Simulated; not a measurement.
# SiO2 (P3_121): P_Si, q = +1, part 2 of 3

Wanted: the geometry of P_Si at charge +1 in SiO2 (P3_121), and the states that it brings. We take a cell of 72 host atoms with 1 Si taken out and 1 P put in.

Plane-wave PAW DFT, r2SCAN, HSE06 and PBE0 form with 0.4 exact exchange; relaxation and single points of a defect supercell at fixed charge in a uniform background.

So far: Starting point; Geometry, r2SCAN.

**3. Geometry, HSE06**

Level of this step: plane-wave PAW DFT, HSE06; relaxation of all atoms of a supercell at fixed charge in a uniform background; PAW set soft_1.

A change of functional changes the forces, most of all where a carrier localises, so the structure is relaxed again under HSE06.

The sampling is now the zone centre alone.

File qp1.hrelax/input.yaml:

```yaml
crystal:
  checkpoint: "../qp1.relax.run"
  host: checkpoint
total_charge: 1
basis:
  ecutwfc: 420
  xc_grid: 2
hamiltonian:
  xc: hse06
  pseudopotentials: { kind: paw, paw: { folder: soft_1 } }
kpoints:
  mp_grid: { grid: [1, 1, 1] }
scf:
  occupations: { method: fixed }
  max_iter: 100
output:
  forces: true
  charged_corrections:
    epsilon: [2.49, 2.49, 2.52]
    static_epsilon: [4.64, 4.64, 4.86]
    defect_position: [0.265514, 0.265514, 0.5]
relax:
  f_tol: 0.03
  max_steps: 40
  escape_saddle: false
checkpoint:
  write: "../qp1.hrelax.run"
  compress: false
  write_wavefunctions: true
  write_every: 100000
```

Command:

```console
> dft run input.yaml --threads 8 --pin off --max-ram 18841MiB --backend cpu --events-out ev --progress --plain --runs-dir out
```

Numbers of over 12 decimals in the logs are rounded to 6 here.

What it wrote:

```text
[...]
crystal.checkpoint: the structure is that of <dir>, a `relax` run, at its step 7: its result, under r2scan at a charge of 1 e; 72 atoms read, 0 with a starting moment; this deck's functional is hse06; no density is read with it (checkpoint.read); [...]
exact exchange: scf.exx.singularity resolves to wigner_seitz, which cuts the screened interaction at the faces of the exchange supercell's Wigner-Seitz cell, so that each pair interacts once, at the shortest of its separations (the periodic images that this [...]
[...]
davidson cushion auto → on  (no smearing: the cushion is to keep the highest requested band from converging to the state above it; pin scf.eigensolver.cushion to override)
Crystal: 72 atoms, lattice volume = 908.797 Å³
Basis set: ecut = 420 eV, 17845 PW (Γ), exchange–correlation on 144×144×150 points (8 copies of the dense FFT grid, shifted against one another)
Bands: 264, of which v1, the nominal top of the filled ones, is band 192 counted from 1 (191 counted from 0)
Symmetry: 1 space group operations
[...]
k-points: 1
[...]
SCF iter   1: F=—  HF=-42743.946031 eV  |F-HF|=—  |Δ(HF+E_count)|=         —  Δρ=1.40e-1  dr2=1.58e2  ethr=1.00e-1  ⟨swp⟩=6.0  Hψ=969  notcnv=0
[...]
SCF iter  11: F=-42700.242679 eV  HF=-42700.242679 eV  |F-HF|=2.03e-9  |Δ(HF+E_count)|=   1.91e-9  Δρ=1.43e-6  dr2=1.17e-8  ethr=4.66e-11  ⟨swp⟩=4.0  Hψ=850  notcnv=0
SCF 1 converged in 11 iterations: F = -42700.242679 eV  dr2 = 1.17e-8
[...]
Exchange kernel: α = 0.2500, screened, ω = 0.2079 Å⁻¹, Wigner–Seitz truncation, v(0) = 892.1128 eV·Å³, q-mesh 1×1×1, nearest image of the exchange supercell L = 9.84 Å, pair-density grid 45×45×54, without the augmentation charges, whose exchange is taken in [...]
Frozen-core exchange: fock
[...]
SCF iter   6: F=-42708.725278 eV  HF=-42708.725279 eV  |F-HF|=1.42e-7  |Δ(HF+E_count)|=   7.41e-5  Δρ=2.77e-5  dr2=1.03e-5  ethr=3.13e-8  ⟨swp⟩=4.0  Hψ=834  notcnv=0
SCF 2 stopped early in 6 iterations: F = -42708.725278 eV  dr2 = 1.03e-5
  Residual-converged pass: ⟨swp⟩=4.0  Hψ=822  notcnv=0  max |occ|·‖R‖ = 5.7e-6 eV (tolerance 6.7e-6 eV)  dr2=1.06e-5  dr2_onsite=3.17e-7  max |Δocc| = 0.0e0
hybrid outer 1: dexx = +1.338e-1 eV, tail = 1.50e-4 eV
SCF iter   1: F=—  HF=-42708.724210 eV  |F-HF|=—  |Δ(HF+E_count)|=         —  Δρ=4.08e-5  dr2=8.57e-6  ethr=1.95e-7  ⟨swp⟩=5.0  Hψ=750  notcnv=0
[...]
SCF iter   4: F=-42708.724210 eV  HF=-42708.724210 eV  |F-HF|=1.85e-8  |Δ(HF+E_count)|=   8.23e-8  Δρ=1.75e-6  dr2=2.18e-8  ethr=7.57e-11  ⟨swp⟩=4.0  Hψ=786  notcnv=0
SCF 3 converged in 4 iterations: F = -42708.724210 eV  dr2 = 2.18e-8
[...]
hybrid outer 2: dexx = +2.006e-6 eV, tail = 7.21e-8 eV, Δε = 6.92e-4 eV (about 1.54e-5 eV left of the loop's levels), ΔF = 1.65e-3 eV/Å (tail 4.31e-4)
relax step   1: F+E_penalty+E_count = -42708.72421036 eV  Δ(F+E_penalty+E_count) = +0.000e0 eV  max|allowed force component| = 1.598e-1 eV/Å  Δτ_max = 0.0000 Å  (21 SCF iters, accepted)
[...]
relax step   2: F+E_penalty+E_count = -42708.73146893 eV  Δ(F+E_penalty+E_count) = -7.259e-3 eV  max|allowed force component| = 9.679e-2 eV/Å  Δτ_max = 0.0030 Å  (9 SCF iters, dr2 threshold 1.60e-6 eV, accepted)
relax step   3: F+E_penalty+E_count = -42708.73777212 eV  Δ(F+E_penalty+E_count) = -6.303e-3 eV  max|allowed force component| = 2.247e-1 eV/Å  Δτ_max = 0.0141 Å  (11 SCF iters, accepted)
relax step   4: F+E_penalty+E_count = -42708.73842057 eV  Δ(F+E_penalty+E_count) = -6.485e-4 eV  max|allowed force component| = 2.104e-1 eV/Å  Δτ_max = 0.0051 Å  (7 SCF iters, dr2 threshold 1.85e-5 eV, accepted)
relax step   5: F+E_penalty+E_count = -42708.74862377 eV  Δ(F+E_penalty+E_count) = -1.020e-2 eV  max|allowed force component| = 3.586e-2 eV/Å  Δτ_max = 0.0173 Å  (9 SCF iters, dr2 threshold 3.88e-5 eV, accepted)
relax step   6: F+E_penalty+E_count = -42708.74862418 eV  Δ(F+E_penalty+E_count) = -4.028e-7 eV  max|allowed force component| = 3.570e-2 eV/Å  Δτ_max = 0.0000 Å  (5 SCF iters, accepted)
relax step   7: F+E_penalty+E_count = -42708.74903421 eV  Δ(F+E_penalty+E_count) = -4.100e-4 eV  max|allowed force component| = 3.875e-2 eV/Å  Δτ_max = 0.0079 Å  (10 SCF iters, accepted)
relax step   8: F+E_penalty+E_count = -42708.74907052 eV  Δ(F+E_penalty+E_count) = -3.631e-5 eV  max|allowed force component| = 2.451e-3 eV/Å  Δτ_max = 0.0011 Å  (7 SCF iters, dr2 threshold 1.49e-6 eV, accepted)
[...]
relax step   9: F+E_penalty+E_count = -42708.74907054 eV  Δ(F+E_penalty+E_count) = -1.900e-8 eV  max|allowed force component| = 2.465e-3 eV/Å  Δτ_max = 0.0000 Å  (4 SCF iters, accepted)
hybrid SCF converged: 2 outer / 4 inner (+0 warm-up), last move |dexx| = 1.76e-9 eV, tail = 1.40e-8 eV
Stability not checked: this state was not tested for a lower state beside it, because the functional holds exact exchange (a hybrid, or Hartree-Fock), whose exchange loop this test does not read (fock_operator; see scf.lower_state_search)
Free energy (F): -42708.749071 eV
[...]
Internal energy: -42708.749071 eV  (E = F + TS)
E sigma→0 (E₀):  -42708.749071 eV
Fermi energy:    1.194390 eV
[...]
--- Forces (eV/Å), atoms counted from 1 ---
  atom   1  Si    -0.00026811    -0.00039327     0.00004699
  atom   2  Si     0.00145297     0.00012825     0.00057767
  [... 1 atom left out ...]
  atom   4  O     -0.00058967     0.00046042    -0.00057506
  [... 4 atoms left out ...]
  atom   9  O     -0.00018275     0.00023483    -0.00072479
  atom  10  P     -0.00030275    -0.00044157     0.00010612
  [... 1 atom left out ...]
  atom  12  Si    -0.00070986     0.00137275    -0.00082267
  [... 1 atom left out ...]
  atom  14  O      0.00022641    -0.00020943     0.00064715
  atom  15  O      0.00088160    -0.00080218    -0.00021621
  atom  16  O      0.00066362    -0.00045922     0.00093636
  [... 13 atoms left out ...]
  atom  30  Si    -0.00114488     0.00206476     0.00113512
  [... 7 atoms left out ...]
  atom  38  Si     0.00246589     0.00000163    -0.00113413
  [... 34 atoms left out ...]
  max |Σ_I F_I| component: 1.91e-4 eV/Å
[...]
--- Band table (eV) ---
[...]
guard bands above this table: 24 of the run's 264 bands. The solve was not asked for them (output.publish_guard_bands: true or output.eigenvalues: true publishes all)
--- Relaxed structure (9 steps of the walk, 9 accepted, 0 SCFs on fresh bases) ---
  F+E_penalty+E_count = -42708.74907054 eV   max|allowed force component| = 2.465e-3 eV/Å
  atoms:
    - { symbol: Si, position: [0.263618, 0.263320, -0.000385] }
    - { symbol: Si, position: [-0.003720, 0.235837, 0.333279] }
    [... 1 atom left out ...]
    - { symbol: O, position: [0.131470, 0.206346, 0.401683] }
    [... 4 atoms left out ...]
    - { symbol: O, position: [0.411985, 0.289999, 0.439082] }
    - { symbol: P, position: [0.259514, 0.259223, 0.499612] }
    [... 1 atom left out ...]
    - { symbol: Si, position: [0.236133, -0.004011, 0.665946] }
    [... 1 atom left out ...]
    - { symbol: O, position: [0.290281, 0.411688, 0.560146] }
    - { symbol: O, position: [0.072334, 0.360937, 0.724169] }
    - { symbol: O, position: [0.206640, 0.131175, 0.597536] }
    [... 13 atoms left out ...]
    - { symbol: Si, position: [0.233593, 0.495507, 0.667877] }
    [... 7 atoms left out ...]
    - { symbol: Si, position: [0.495802, 0.233303, 0.331356] }
    [... 34 atoms left out ...]
```

Wall time 5.8 min (8 threads of Arm Neoverse V1, shared host); peak memory 2.3 GiB.

The steps of the relaxation:

```csv
step,energy less that of the first step (eV),largest force component (eV/Å)
1,0.0000,0.1598
2,-0.0073,0.0968
3,-0.0136,0.2247
4,-0.0142,0.2104
5,-0.0244,0.0359
6,-0.0244,0.0357
7,-0.0248,0.0388
8,-0.0249,0.0025
9,-0.0249,0.0025
```

The atoms that moved most (Å):

```
atom     dx     dy      dz  length
 O60  0.006  0.019   0.017   0.027
 O71  0.013  0.014  -0.016   0.025
 O44  0.016  0.012  -0.015   0.025
 O26  0.009  0.015  -0.015   0.024
 O33  0.003  0.018   0.014   0.023
  O6  0.008  0.015   0.015   0.023
 O51  0.010  0.014   0.014   0.022
 O17  0.010  0.013  -0.014   0.022
```

The largest force component ends at 0.0025 eV/Å, within the tolerance of 0.03 eV/Å. The energy fell by 0.02 eV.

Neighbours of P10 at the end:

| atom | distance (Å) |
| --- | --- |
| O9 | 1.523 |
| O14 | 1.523 |
| O16 | 1.526 |
| O4 | 1.526 |
| Si38 | 3.064 |
| Si30 | 3.064 |
| Si2 | 3.069 |
| Si12 | 3.069 |

**4. Levels and charges at this geometry**

This run also reports how far each state near the gap is spread.

File qp1.hyb/input.yaml:

```yaml
crystal:
  checkpoint: "../qp1.hrelax.run"
  host: checkpoint
total_charge: 1
basis:
  ecutwfc: 420
  xc_grid: 2
hamiltonian:
  xc: hse06
  pseudopotentials: { kind: paw, paw: { folder: soft_1 } }
kpoints:
  mp_grid: { grid: [1, 1, 1] }
scf:
  occupations: { method: fixed }
  max_iter: 100
output:
  forces: true
  charged_corrections:
    epsilon: [2.49, 2.49, 2.52]
    static_epsilon: [4.64, 4.64, 4.86]
    defect_position: [0.265514, 0.265514, 0.5]
  eigenvalues: true
  eigenstates: { localisation: true }
  populations: true
checkpoint:
  read: "../qp1.hrelax.run"
  write: "../qp1.hyb.run"
  compress: false
  write_wavefunctions: false
  write_every: 100000
```

What it wrote:

```text
[...]
Warning: the atoms were moved onto the symmetric positions of the space group found under crystal.symmetry.tolerance 1.0e-5 (fractional; [...]
Warning: checkpoint.read: the run can stay near the saved state's solution: 67 site(s) moved relative to the saved geometry (max |Δs| = 7.604e-6 fractional); [...]
[...]
Crystal: 72 atoms, lattice volume = 908.797 Å³
Basis set: ecut = 420 eV, 17845 PW (Γ), exchange–correlation on 144×144×150 points (8 copies of the dense FFT grid, shifted against one another)
Bands: 264, of which v1, the nominal top of the filled ones, is band 192 counted from 1 (191 counted from 0)
Symmetry: 2 space group operations
[...]
k-points: 1
[...]
SCF iter   4: F=-42700.081996 eV  HF=-42700.082068 eV  |F-HF|=7.21e-5  |Δ(HF+E_count)|=   2.14e-3  Δρ=1.90e-4  dr2=2.07e-4  ethr=4.04e-8  ⟨swp⟩=5.0  Hψ=1651  notcnv=0
[...]
atom  14  O      0.00026496    -0.00010635     0.00063380
  atom  15  O      0.00083222    -0.00076791    -0.00026395
  atom  16  O      0.00061555    -0.00043396     0.00078942
  [... 13 atoms left out ...]
  atom  30  Si    -0.00121029     0.00209789     0.00112776
  [... 7 atoms left out ...]
  atom  38  Si     0.00242197     0.00000081    -0.00112776
  [... 34 atoms left out ...]
  max |Σ_I F_I| component: 4.84e-5 eV/Å
[...]
F Makov-Payne    = n/a  (the rows are of the electrons' constant alone; dft place-levels tells what screens the charge)
[...]
--- Band table (eV) ---
[...]
--- Löwdin populations: 72 sites ---
  site symbol       q [e]
     0     Si      2.1971
     1     Si      2.1870
  [... 1 atom left out ...]
     3      O      6.7389
  [... 4 atoms left out ...]
     8      O      6.7386
     9      P      2.7103
  [... 1 atom left out ...]
    11     Si      2.1870
  [... 1 atom left out ...]
    13      O      6.7386
    14      O      6.7820
    15      O      6.7389
  [... 13 atoms left out ...]
    29     Si      2.1867
  [... 7 atoms left out ...]
    37     Si      2.1867
  [... 34 atoms left out ...]
  spilling = 0.014065 (of n_electrons = 384.000000)
[key lines of the parts left out:]
Free energy (F): -42708.749554 eV
Fermi energy:    1.194439 eV
```

Wall time 80 s (8 threads); peak memory 2.9 GiB; 9.9 min of CPU time.

In the SCF lines HF is the Harris–Foulkes energy and dr2 the Hartree energy of the density residual, in eV; the loop may stop once dr2 is under the threshold and the program's other checks hold. Hψ counts applications of the Hamiltonian.

From eigenstates.tsv, first k-point; energies on the run's zero. The participation number counts the atoms that a state is spread over, of 72; bands count from 0.

```
spin  band  energy (eV)  occupation  participation  largest share on  share
both   186        0.999        2.00           28.1               O58   0.07
both   187        1.040        2.00           24.8               O36   0.06
both   188        1.127        2.00           26.8               O61   0.08
both   189        1.157        2.00           34.6               O63   0.05
both   190        1.181        2.00           31.4               O25   0.07
both   191        1.194        2.00           31.3               O61   0.05
both   192        8.924        0.00           66.0                O9   0.02
both   193       10.862        0.00           39.8               P10   0.07
both   194       10.911        0.00           53.6               O34   0.03
both   195       11.234        0.00           50.0               P10   0.05
both   196       11.234        0.00           47.1               P10   0.04
```

Under HSE06 at the zone centre alone, the highest filled state is spread over 31 of 72 atoms, and the lowest empty one, 7.73 eV above it, is spread over 66 of 72 atoms.

Valence electrons by atom (Löwdin), nearest atoms first, with the excess over far atoms of the same element, which can also hold differences between inequivalent host sites (the log counts sites from 0):

```
atom  distance from the centre (Å)  electrons  excess
 P10                          0.06      2.710       -
 O14                          1.48      6.739  -0.045
  O9                          1.49      6.739  -0.045
 O16                          1.56      6.739  -0.045
  O4                          1.56      6.739  -0.045
Si30                          3.04      2.187  -0.009
Si38                          3.05      2.187  -0.009
Si12                          3.10      2.187  -0.009
```

(Part 2 of 3 ends here.)

[Logs are printed without paths, hosts, clocks, repeated set-up lines and the standing remarks that a program may print on its own settings, such as how far it seeks lower states.]

[Hosts, paths, dates, database ids (printed as entryN), source tags and the programs' standing remarks are cut or masked in the printed files.]

[A defect's name tells the site on which it was built; relaxed atoms can leave that site.]

[For some hosts the program warned that the k-mesh of the response run may be too coarse for force constants and the static dielectric constant; such warnings are not shown here.]
